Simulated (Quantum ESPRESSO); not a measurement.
```cif
data_snse2
_symmetry_space_group_name_H-M 'P 1'
_symmetry_Int_Tables_number 1
_cell_length_a 3.7348
_cell_length_b 3.7348
_cell_length_c 18.0557
_cell_angle_alpha 90.000
_cell_angle_beta 90.000
_cell_angle_gamma 120.000
_cell_volume 218.11
loop_
_atom_site_label
_atom_site_type_symbol
_atom_site_fract_x
_atom_site_fract_y
_atom_site_fract_z
_atom_site_occupancy
Se1 Se 0.33333 0.66667 0.58883 1
Sn2 Sn 0.00000 0.00000 0.50000 1
Se3 Se 0.66667 0.33333 0.41117 1
_calc_subject 'Angle-resolved view of monolayer T-SnSe2, strain -2 %'
_calc_method 'DFT, PBEsol, plane waves, ultrasoft GBRV pseudopotentials, scalar-relativistic'
_calc_program 'Quantum ESPRESSO 7.5'
_calc_settings_of_one_run 'cutoff 544.2 eV, 12×12×1 k-mesh, fd occupations, smearing width 0.02 eV, gbrv-pbesol-1.5, 21 bands, spectral half width 0.1 eV, supercell matrix ([1, 0, 0], [0, 1, 0], [0, 0, 1]), weights of the smooth orbitals' plane-wave coefficients, renormalised'
_calc_notes 'Spin–orbit coupling is left out, which matters for the heavy atoms here. The affinity uses the Kohn–Sham gap, which is too small, so the true affinity is lower and the true ionisation potential usually higher.'
_calc_ionisation_potential '5.81 eV'
_calc_electron_affinity_kohn_sham '5.14 eV'
```

Wall times in the study that this comes from, which may hold more runs than are used here (SnSe2, 3 atoms, cutoff 544.2 eV), on shared hosts:

| program | run | level | k-mesh | hardware | wall time |
| --- | --- | --- | --- | --- | --- |
| Quantum ESPRESSO's pw.x | SCF | PBEsol | 12×12×6 | 4 MPI ranks of Arm Neoverse V2 | 20 s |
| Quantum ESPRESSO's projwfc.x | projections | PBEsol | 12×12×6 | 4 MPI ranks of Arm Neoverse V2 | 1.2 s |
| Quantum ESPRESSO's pw.x | relaxation of atoms | PBEsol+D3(BJ) | 6×6×1 | 4 MPI ranks of Arm Neoverse V2 | 43 s |
| Quantum ESPRESSO's pw.x | SCF | PBEsol | 12×12×1 | 4 MPI ranks of Arm Neoverse V2 | 21 s |
| Quantum ESPRESSO's pp.x and average.x | post-processing | PBEsol | 12×12×1 | 1 thread of Arm Neoverse V2 | 1.7 s |
| Quantum ESPRESSO's pw.x | bands at fixed density | PBEsol | – | 4 MPI ranks of Arm Neoverse V2 | 40 s |

Each time is that of one step. Some steps read the files of earlier runs, which need not all be listed here.

[Logs are printed without paths, hosts, clocks, repeated set-up lines and the standing remarks that a program may print on its own settings, such as how far it seeks lower states.]

[Hosts, paths, dates, database ids (printed as entryN), source tags and the programs' standing remarks are cut or masked in the printed files.]

[Maps of the electrostatic potential energy from the unnamed code leave out the sawtooth potential of an applied field or a dipole correction, so their vacuum need not be flat; work functions include it.]
